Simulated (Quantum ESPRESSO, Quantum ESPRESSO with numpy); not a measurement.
# Cu2O (Cuprite): band edges, effective masses and transport, part 5 of 5

How do electrons and holes move in Cu2O (Cuprite)? Find the band edges, their curvature and the transport coefficients against doping.

Quantum ESPRESSO 7.5; DFT PBEsol, scalar-relativistic, plane waves, PseudoDojo norm-conserving pseudopotentials.

So far, gap on the ground-state mesh (eV): step 2 (a first look on a coarse mesh) 0.464; step 3 (ground state) 0.463.

The database entry behind the starting cell differs from later determinations by our own check (0.1 to 0.3 % short, probably kX units), so it need not match the best structure at ambient conditions.

In doubt: a PseudoDojo file used here is known to give poor structures and forces, which bears on pressures, cells, forces and phonons.

### Step 6. Transport from the interpolated bands (continued)

Rigid bands, constant relaxation time; rows that the mesh does not resolve are left out; x, y and z agree. Transport, by row, the first 40 of 48 rows:

| T (K) | doping (cm^-3, + holes) | mu - E_VBM (eV) | S x (uV/K) | sigma/tau x (1/(Ω m s)) | kappa_e/tau x (W/(m K s)) | S² sigma/tau x (W/(m K² s)) | R_H, B along z (cm³/C) | Lorenz number (1e-8 V²/K²) | conductivity mass (m_e) | minority/majority carriers | mean S with tau ~ 1/DOS (uV/K) |
| --- | --- | --- | --- | --- | --- | --- | --- | --- | --- | --- | --- |
| 300 | -1.00e21 | 0.8339 | -29.3 | 2.71e19 | 1.96e14 | 2.33e10 | -0.00625 | 2.42 | 1.04 | 1.70e-15 | -17.1 |
| 300 | -3.00e20 | 0.6314 | -60.7 | 8.72e18 | 5.98e13 | 3.21e10 | -0.0208 | 2.29 | 0.97 | 1.40e-11 | -39.3 |
| 300 | -1.00e20 | 0.538 | -117 | 2.97e18 | 1.85e13 | 4.06e10 | -0.0624 | 2.07 | 0.949 | 1.60e-9 | -86.4 |
| 300 | -3.00e19 | 0.4813 | -202.9 | 8.91e17 | 5.13e12 | 3.67e10 | -0.208 | 1.92 | 0.949 | 4.80e-8 | -165.3 |
| 300 | -1.00e19 | 0.4453 | -291.9 | 2.97e17 | 1.66e12 | 2.53e10 | -0.623 | 1.86 | 0.95 | 5.80e-7 | -250.6 |
| 300 | -3.00e18 | 0.4114 | -393.6 | 8.90e16 | 4.91e11 | 1.38e10 | -2.08 | 1.84 | 0.95 | 7.10e-6 | -350.7 |
| 300 | -1.00e18 | 0.3823 | -487.6 | 2.96e16 | 1.64e11 | 7.05e9 | -6.22 | 1.85 | 0.95 | 6.60e-5 | -444.3 |
| 300 | -1.00e17 | 0.3226 | -677.2 | 3.00e15 | 3.06e10 | 1.37e9 | -61 | 3.4 | 0.947 | 0.0066 | -640.5 |
| 300 | 1.00e17 | 0.1928 | 826.5 | 1.87e15 | 3.31e10 | 1.28e9 | 122 | 5.9 | 1.52 | 0.0066 | 669.4 |
| 300 | 1.00e18 | 0.1334 | 649.3 | 1.84e16 | 1.05e11 | 7.75e9 | 12.7 | 1.9 | 1.53 | 6.70e-5 | 598.5 |
| 300 | 3.00e18 | 0.1049 | 554.9 | 5.51e16 | 3.08e11 | 1.70e10 | 4.22 | 1.86 | 1.53 | 7.40e-6 | 505.2 |
| 300 | 1.00e19 | 0.0734 | 451.6 | 1.84e17 | 1.03e12 | 3.75e10 | 1.27 | 1.86 | 1.53 | 6.60e-7 | 402.1 |
| 300 | 3.00e19 | 0.0439 | 358 | 5.50e17 | 3.09e12 | 7.05e10 | 0.422 | 1.87 | 1.54 | 7.00e-8 | 309 |
| 300 | 1.00e20 | 0.0088 | 258.1 | 1.82e18 | 1.04e13 | 1.21e11 | 0.126 | 1.91 | 1.55 | 5.40e-9 | 210.2 |
| 300 | 3.00e20 | -0.0303 | 173.8 | 5.38e18 | 3.22e13 | 1.62e11 | 0.0411 | 1.99 | 1.57 | 4.00e-10 | 128.9 |
| 300 | 1.00e21 | -0.0949 | 97.9 | 1.73e19 | 1.10e14 | 1.65e11 | 0.0109 | 2.13 | 1.63 | 9.80e-12 | 61.3 |
| 600 | -1.00e21 | 0.8281 | -57.8 | 2.70e19 | 3.77e14 | 9.03e10 | -0.00625 | 2.32 | 1.04 | 5.50e-8 | -34.6 |
| 600 | -3.00e20 | 0.6188 | -113 | 8.59e18 | 1.09e14 | 1.10e11 | -0.0208 | 2.11 | 0.984 | 1.10e-5 | -79 |
| 600 | -1.00e20 | 0.5117 | -188.3 | 2.92e18 | 3.44e13 | 1.04e11 | -0.0624 | 1.96 | 0.965 | 2.50e-4 | -148.7 |
| 600 | -3.00e19 | 0.4309 | -281.8 | 8.86e17 | 1.17e13 | 7.04e10 | -0.206 | 2.19 | 0.958 | 0.004 | -241.4 |
| 600 | -1.00e19 | 0.3704 | -349 | 3.12e17 | 8.97e12 | 3.80e10 | -0.563 | 4.8 | - | 0.037 | -327 |
| 600 | -3.00e18 | 0.3197 | -301.3 | 1.36e17 | 1.46e13 | 1.23e10 | -0.996 | 17.8 | - | 0.26 | -389.2 |
| 600 | -1.00e18 | 0.2968 | -178.9 | 1.04e17 | 1.83e13 | 3.32e9 | -0.822 | 29.5 | - | 0.62 | -397.7 |
| 600 | -1.00e17 | 0.2855 | -87.2 | 9.56e16 | 1.98e13 | 7.27e8 | -0.533 | 34.5 | - | 0.95 | -390.8 |
| 600 | 1.00e17 | 0.2829 | -64.3 | 9.44e16 | 2.00e13 | 3.91e8 | -0.45 | 35.3 | - | 0.95 | -387.8 |
| 600 | 1.00e18 | 0.2716 | 43.7 | 9.16e16 | 2.06e13 | 1.75e8 | -0.0313 | 37.4 | - | 0.62 | -366.4 |
| 600 | 3.00e18 | 0.249 | 254.4 | 9.92e16 | 1.92e13 | 6.42e9 | 0.753 | 32.2 | - | 0.26 | -272.7 |
| 600 | 1.00e19 | 0.1998 | 466.3 | 1.88e17 | 1.15e13 | 4.10e10 | 0.882 | 10.2 | - | 0.039 | 120.7 |
| 600 | 3.00e19 | 0.1441 | 440.9 | 5.15e17 | 8.89e12 | 1.00e11 | 0.362 | 2.88 | 1.65 | 0.0046 | 332.7 |
| 600 | 1.00e20 | 0.0796 | 347.4 | 1.69e18 | 1.90e13 | 2.04e11 | 0.11 | 1.87 | 1.67 | 4.00e-4 | 286.7 |
| 600 | 3.00e20 | 0.0158 | 257.2 | 5.01e18 | 5.42e13 | 3.31e11 | 0.036 | 1.8 | 1.69 | 3.80e-5 | 202 |
| 600 | 1.00e21 | -0.0694 | 164.9 | 1.61e19 | 1.80e14 | 4.37e11 | 0.00992 | 1.86 | 1.75 | 2.20e-6 | 112.9 |
| 900 | -1.00e21 | 0.8178 | -84.6 | 2.69e19 | 5.43e14 | 1.93e11 | -0.00628 | 2.24 | 1.05 | 2.60e-5 | -52.1 |
| 900 | -3.00e20 | 0.5965 | -153.2 | 8.47e18 | 1.61e14 | 1.99e11 | -0.0208 | 2.11 | 0.999 | 0.0015 | -113.1 |
| 900 | -1.00e20 | 0.4716 | -224 | 2.96e18 | 7.89e13 | 1.49e11 | -0.0592 | 2.96 | 0.972 | 0.022 | -189.1 |
| 900 | -3.00e19 | 0.3795 | -229.2 | 1.19e18 | 1.00e14 | 6.24e10 | -0.125 | 9.39 | - | 0.2 | -260.3 |
| 900 | -1.00e19 | 0.3374 | -147.4 | 8.44e17 | 1.31e14 | 1.83e10 | -0.123 | 17.2 | - | 0.56 | -282.9 |
| 900 | -3.00e18 | 0.3212 | -90.6 | 7.72e17 | 1.42e14 | 6.34e9 | -0.1 | 20.4 | - | 0.84 | -285.4 |
| 900 | -1.00e18 | 0.3165 | -71.8 | 7.56e17 | 1.44e14 | 3.90e9 | -0.0911 | 21.2 | - | 0.94 | -285.1 |
| 900 | -1.00e17 | 0.3144 | -63 | 7.50e17 | 1.45e14 | 2.98e9 | -0.0866 | 21.5 | - | 0.99 | -284.7 |

Mean of the diagonal. Table of Seebeck coefficient by p-type doping:

| p-type doping (cm^-3) | 300 K (μV/K) | 600 K (μV/K) | 900 K (μV/K) |
| --- | --- | --- | --- |
| 1.0e17 | 826 | -64.3 | -61 |
| 1.0e18 | 649 | 43.7 | -52 |
| 3.0e18 | 555 | 254 | -31.5 |
| 1.0e19 | 452 | 466 | 42.9 |
| 3.0e19 | 358 | 441 | 219 |
| 1.0e20 | 258 | 347 | 351 |
| 3.0e20 | 174 | 257 | 302 |
| 1.0e21 | 97.9 | 165 | 210 |

The density of states has structure finer than the step of the table below, so its rows give means over 0.1 eV, whole bins alone (the curve runs from -1.5 to 1.96 eV). Peaks (eV: height): -1.20: 12.5, -0.58: 18.1, 1.86: 3.60.

Table of density of states by energy, zero at the valence-band maximum; means over each step:

energy (eV), density of states (states/eV/cell) and a bar:
```
     -1.4        9.3 ######################
     -1.3        8.4 ####################
     -1.2       10.8 #########################
     -1.1        5.1 ############
     -1.0        3.8 #########
     -0.9        2.7 ######
     -0.8        3.3 ########
     -0.7        5.9 ##############
     -0.6       12.9 ##############################
     -0.5        7.6 ##################
     -0.4        5.0 ############
     -0.3        3.0 #######
     -0.2        1.9 ####
     -0.1        1.2 ###
      0.0        0.3 #
      0.1        0.0 
      0.2        0.0 
      0.3        0.0 
      0.4        0.0 
      0.5        0.1 
      0.6        0.2 
      0.7        0.2 #
      0.8        0.3 #
      0.9        0.4 #
      1.0        0.4 #
      1.1        0.5 #
      1.2        0.6 #
      1.3        0.7 ##
      1.4        0.8 ##
      1.5        1.0 ##
      1.6        1.4 ###
      1.7        1.9 ####
      1.8        2.7 ######
      1.9        3.3 ########
```

The hot, lightly doped rows show conduction by both carriers. Its onset is set by the gap, which a semilocal level does not get right.

Settings: bands on 12×12×12 points, 599 star functions (5 a point), sums on 77×77×77; no shift of the gap.

The thermal density-of-states mass of electrons, 0.95 mₑ, agrees with 0.94 mₑ from the curvature and the valley count.

### Step 7. Results

| Property | Result |
| --- | --- |
| gap | 0.463 eV, direct |
| valence-band maximum | Γ |
| conduction-band minimum | Γ |
| electron masses (mₑ) | 0.943, 0.943, 0.943 |
| hole masses along [100], from the top branch down (mₑ) | 3.17, 3.17, 0.13 |
| hole masses along [111], from the top branch down (mₑ) | 2.97, 0.249, 0.249 |
| Seebeck coefficient at 300 K, n-type 1e19 cm⁻³ (x, y, z) | -292, -292, -292 µV/K |
| Seebeck coefficient at 300 K, p-type 1e19 cm⁻³ (x, y, z) | 452, 452, 452 µV/K |

What this shows: Cu2O (Cuprite) has a direct gap of 0.46 eV at this level, from Γ to Γ, with conductivity masses of 0.94 mₑ (from the curvature) for electrons and 1.5 mₑ (thermal average) for holes. The conduction valley is nearly isotropic. The valence top is 3-fold degenerate, so holes have several branches whose masses depend on direction. At 1e20 cm⁻³ and 300 K the power factor over τ is larger for holes, by a factor of 3.0; equal relaxation times are assumed, which favours heavy bands. At low doping and high temperature, carriers excited across this gap cut the Seebeck coefficient and raise the Lorenz number. Semilocal functionals usually give gaps that are too small, and light masses that are too light along with them. Without spin–orbit coupling the valence top is threefold; the coupling would split off one band and change the heavy-hole masses.

Computed beside measured:

```
                                       quantity  measured  PBEsol PseudoDojo norm-conserving, Quantum ESPRESSO
                     band gap (direct gap) (eV)      2.17                                      0.46 (-1.71 eV)
effective mass (band mass at the minimum) (m_e)      0.99                                        0.94 (-4.7 %)
```

Measured values from arxiv:2103.03167 (2021).

How well it matches: The band gap is off by -1.71 eV: a clear miss. Local and semilocal functionals usually give gaps below the measured ones. Zero-point and thermal motion shift the measured gap. The effective mass is off by -4.7 %: good agreement.

Wall times in the study that this comes from, which may hold more runs than are used here (Quantum ESPRESSO's pw.x, PBEsol, Cu2O, 6 atoms, cutoff 92 Ry), all on 4 MPI ranks of Arm Neoverse N1, shared host:

| run | k-mesh | dense mesh | wall time |
| --- | --- | --- | --- |
| SCF | 4×4×4 | – | 37 s |
| SCF | 8×8×8 | – | 2.4 min |
| states at fixed density | 12×12×12 | 12×12×12 | 2.1 min |
| bands at fixed density | – | – | 4.4 min |

Each time is that of one step. Some steps read the files of earlier runs, which need not all be listed here.

[Launcher and loader lines and one remark on files are left out of these logs.]

[Logs are printed without paths, hosts, clocks, repeated set-up lines and the standing remarks that a program may print on its own settings, such as how far it seeks lower states.]

[Hosts, paths, dates, database ids (printed as entryN), source tags and the programs' standing remarks are cut or masked in the printed files.]
